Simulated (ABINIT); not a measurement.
# MoS2 (P6_3/mmc): G0W0 on several meshes in ABINIT

Aim: the GW shift of MoS2 (P6_3/mmc) against the k mesh.

Main program and level: ABINIT 10.8.3; PBE and many-body steps on it, plane waves.

Most raw output is cut from this account.

The database entry behind the starting cell differs from later determinations by our own check (about 0.3 % long), so it need not match the best structure at ambient conditions.

### 1. Set-up

The structure is hexagonal, space group P6_3/mmc (No. 194). Conventional cell: a = 3.169 Å, b = 3.169 Å, c = 12.324 Å, α = 90.00°, β = 90.00°, γ = 120.00°. Nearest to Mo lie 6 S at 2.41 Å. Nearest to S lie 3 Mo at 2.41 Å. Farther neighbours and most contacts between anions are not listed.

The cell and positions come from the Crystallography Open Database and are kept as given unless a step says otherwise.

### 2. Empty states on the mesh, 3×3×1 mesh, 685 bands

This step: ABINIT 10.8.3; DFT, PBE, plane waves, norm-conserving pseudopotentials.

The sums over transitions need many empty states on a uniform mesh; this step solves for them.

run.abi reads:

```
acell 3*1.0 Angstrom
rprim 
  3.169000000004 -0.000000000001 0.000000000000
  -1.584500000001 2.744434504597 0.000000000000
  0.000000000000 0.000000000000 12.324000000000
ntypat 2
znucl 42 16
natom 6
typat 1 1 2 2 2 2
xred 
  0.333333333333 0.666666666667 0.250000000000
  0.666666666667 0.333333333333 0.750000000000
  0.333333333333 0.666666666667 0.623000000000
  0.666666666667 0.333333333333 0.123000000000
  0.333333333333 0.666666666667 0.877000000000
  0.666666666667 0.333333333333 0.377000000000
pp_dirpath "pseudos"
pseudos "Mo.upf, S.upf"
ecut 36
ngkpt 3 3 1
nshiftk 1
shiftk 0 0 0
kptopt 1
chksymbreak 0
iscf -2
irdden 1
istwfk *1
nband 685
nbdbuf 62
tolwfr 1e-09
nstep 60
prtvol 0
indata_prefix "in"
outdata_prefix "out"
tmpdata_prefix "tmp"
```

Started as:

```console
> OMP_NUM_THREADS=1 mpirun -n 3 abinit run.abi > log
```

Run time: 7.4 min. Hardware: 3 MPI ranks of Arm Neoverse V2, shared host; peak memory 0.65 GiB.

Numbers from this step:

```yaml
gap: 1.052 eV
k_of_the_valence_top: 0, 0, 0
k_of_the_conduction_bottom: 0.3333, 0.3333, 0
least_direct_gap: 1.654 eV
k_points_computed: 3
lowest_point_of_the_top_converged_band_above_the_valence_top: 165.6632 eV
```

On this mesh the gap is 1.052 eV.

The density comes from a self-consistent run that is not shown.

### 3. Screening, 3×3×1 mesh, 144 bands, screening to 127.6 eV

The RPA dielectric matrix is built and inverted for each q.

This step: RPA screening on PBE, plane waves, norm-conserving pseudopotentials.

run.abi, as its differences from that of step 2:

```diff
@@ -24,10 +24,11 @@
 chksymbreak 0
-iscf -2
-irdden 1
 istwfk *1
-nband 685
-nbdbuf 62
-tolwfr 1e-09
-nstep 60
-prtvol 0
+occopt 1
+irdwfk 1
+optdriver 3
+nband 144
+ecuteps 4.69
+inclvkb 2
+awtr 1
+symchi 1
 indata_prefix "in"
```

Started as:

```console
> OMP_NUM_THREADS=1 mpirun -n 4 abinit run.abi > log
```

Elapsed: 23 s, on 4 MPI ranks; peak memory 0.92 GiB; 93 s of CPU time.

This step gave:

```yaml
eps_infinity_with_local_fields_on_this_mesh_along_the_program_s_q_direction: 17.31
the_same_without_local_fields: 19.54
plasma_frequency: 25.86 eV
plane_waves_in_the_screening_matrix: 329
```

Local fields lower ε∞ by 11 %. On a Γ-centred mesh this coarse the value itself is usually too large, while a short band sum pulls it down.

### 4. 3×3×1

The self-energy is evaluated for the states that the input lists, and the levels follow from it, in one-shot runs by the linearised quasiparticle equation.

This step: G0W0 on PBE, plane waves, norm-conserving pseudopotentials.

run.abi, as its differences from that of step 3:

```diff
@@ -27,8 +27,17 @@
 irdwfk 1
-optdriver 3
+optdriver 4
 nband 144
+gwcalctyp 0
+ecutsigx 36
+symsigma 1
+nkptgw 2
+kptgw 
+  0.0000000000 0.0000000000 0.0000000000
+  0.3333333333 0.3333333333 0.0000000000
+bdgw 
+  25 28
+  25 28
 ecuteps 4.69
-inclvkb 2
-awtr 1
-symchi 1
+irdscr 1
+ppmodel 1
 indata_prefix "in"
```

It took 8.6 s on 4 MPI ranks; peak memory 0.82 GiB; 34 s of CPU time.

This step gave:

```yaml
g0w0_gap_on_the_points_computed: 1.725 eV
starting_gap_on_the_mesh: 1.052 eV
k_of_the_valence_top: 0, 0, 0
k_of_the_conduction_bottom: 0.3333, 0.3333, 0
z_at_the_valence_top: 0.772
z_at_the_conduction_bottom: 0.771
least_direct_g0w0_gap_on_the_computed_points: 2.301 eV
```

The gap on the mesh goes from 1.05 eV to 1.73 eV, a correction of +0.67 eV.

### 5. Empty states on the mesh, 6×6×2 mesh, 158 bands

This step: DFT, PBE, plane waves, norm-conserving pseudopotentials.

run.abi, as its differences from that of step 4:

```diff
@@ -19,3 +19,3 @@
 ecut 36
-ngkpt 3 3 1
+ngkpt 6 6 2
 nshiftk 1
@@ -24,20 +24,10 @@
 chksymbreak 0
+iscf -2
+irdden 1
 istwfk *1
-occopt 1
-irdwfk 1
-optdriver 4
-nband 144
-gwcalctyp 0
-ecutsigx 36
-symsigma 1
-nkptgw 2
-kptgw 
-  0.0000000000 0.0000000000 0.0000000000
-  0.3333333333 0.3333333333 0.0000000000
-bdgw 
-  25 28
-  25 28
-ecuteps 4.69
-irdscr 1
-ppmodel 1
+nband 158
+nbdbuf 14
+tolwfr 1e-09
+nstep 60
+prtvol 0
 indata_prefix "in"
```

The job ended after 2.7 min (4 MPI ranks; peak memory 0.61 GiB; 11 min of CPU time).

This step gave:

| Property | Result |
| --- | --- |
| gap | 0.8887 eV |
| k of the valence top | 0, 0, 0 |
| k of the conduction bottom | 0.1667, 0.1667, 0 |
| least direct gap | 1.654 eV |
| k points computed | 14 |
| lowest point of the top converged band, above the valence top | 49.55 eV |

On this mesh the gap is 0.889 eV.

### 6. Screening, 6×6×2 mesh, 144 bands, screening to 127.6 eV

This step: RPA screening on PBE, plane waves, norm-conserving pseudopotentials.

run.abi, as its differences from that of step 5:

```diff
@@ -24,10 +24,11 @@
 chksymbreak 0
-iscf -2
-irdden 1
 istwfk *1
-nband 158
-nbdbuf 14
-tolwfr 1e-09
-nstep 60
-prtvol 0
+occopt 1
+irdwfk 1
+optdriver 3
+nband 144
+ecuteps 4.69
+inclvkb 2
+awtr 1
+symchi 1
 indata_prefix "in"
```

The job ended after 6.1 min (4 MPI ranks; peak memory 2.6 GiB).

This step gave:

```yaml
eps_infinity_with_local_fields_on_this_mesh_along_the_program_s_q_direction: 14.46
the_same_without_local_fields: 16.21
plasma_frequency: 25.86 eV
plane_waves_in_the_screening_matrix: 329
```

### 7. 6×6×2

This step: G0W0 on PBE, plane waves, norm-conserving pseudopotentials.

run.abi, as its differences from that of step 6:

```diff
@@ -27,8 +27,25 @@
 irdwfk 1
-optdriver 3
+optdriver 4
 nband 144
+gwcalctyp 0
+ecutsigx 36
+symsigma 1
+nkptgw 6
+kptgw 
+  0.0000000000 0.0000000000 0.0000000000
+  0.1666666667 0.1666666667 0.0000000000
+  0.3333333333 0.3333333333 0.0000000000
+  0.5000000000 0.0000000000 0.0000000000
+  0.0000000000 0.0000000000 0.5000000000
+  0.5000000000 0.0000000000 0.5000000000
+bdgw 
+  25 28
+  25 28
+  25 28
+  25 28
+  25 30
+  25 28
 ecuteps 4.69
-inclvkb 2
-awtr 1
-symchi 1
+irdscr 1
+ppmodel 1
 indata_prefix "in"
```

It took 1.8 min on 4 MPI ranks; peak memory 2.2 GiB.

Numbers from this step:

```yaml
g0w0_gap_on_the_mesh: 1.223 eV
starting_gap_on_the_mesh: 0.8887 eV
k_of_the_valence_top: 0, 0, 0
k_of_the_conduction_bottom: 0.1667, 0.1667, 0
z_at_the_valence_top: 0.778
z_at_the_conduction_bottom: 0.787
least_direct_g0w0_gap_on_the_computed_points: 2.209 eV
```

Against G0W0 in ABINIT (3×3×1 mesh, 144 bands, screening to 127.6 eV, Godby-Needs plasmon pole), the gap moves by −0.502 eV.

### 8. The runs together

Times are wall times on 4 MPI ranks of Arm Neoverse V2, shared host, good to a factor of about two. A run's time includes the screening step that it read.

```tsv
run	mesh	bands	screening cutoff (eV)	DFT gap (eV)	gap on the mesh (eV)	direct (eV)	ε∞ used	time
3×3×1	3×3×1	144	127.6	1.052	1.725	2.301	17.31	32 s
6×6×2	6×6×2	144	127.6	0.889	1.223	2.209	14.46	7.9 min
```

### 9. What came out

| Item | Value |
| --- | --- |
| 3×3×1 | 1.725 eV |
| 6×6×2 | 1.223 eV |
| known limits | not at the basis limit; no spin-orbit coupling; coarse k mesh |

In words: 6×6×2: −0.502 eV against 3×3×1, −0.163 eV of it in the start. Bands and cutoff are finite, so the gap is not at the basis limit. The miss can reach some tenths of an eV and take either sign; the mesh is an error of its own. A denser mesh or path gives a starting gap of 0.89 eV: the GW mesh misses a band edge, so its gaps are not the fundamental one. The 3×3×1 mesh is coarse for this cell, which bears on the long-range parts of exchange and screening. The many-body steps are scalar-relativistic: spin-orbit coupling is not in them.

[Paths, hosts, dates, memory and timing lines, banners, echoed tables and standing remarks are left out of the program output.]

[Logs are printed without paths, hosts, clocks, repeated set-up lines and the standing remarks that a program may print on its own settings, such as how far it seeks lower states.]

[Runs of the session that timed out or met a known fault of the program may be left out.]

[Hosts, paths, dates, database ids (printed as entryN), source tags and the programs' standing remarks are cut or masked in the printed files.]

[G0W0 gaps are taken among the corrected bands and points alone; a level outside them can change the order at an edge.]

[Where the unnamed code stands beside ABINIT at settings called matched, ABINIT's density can come from a denser mesh and the files from another edition; pairs whose starting gaps differed by over 0.03 eV were left out, so agreement reads better than it is.]
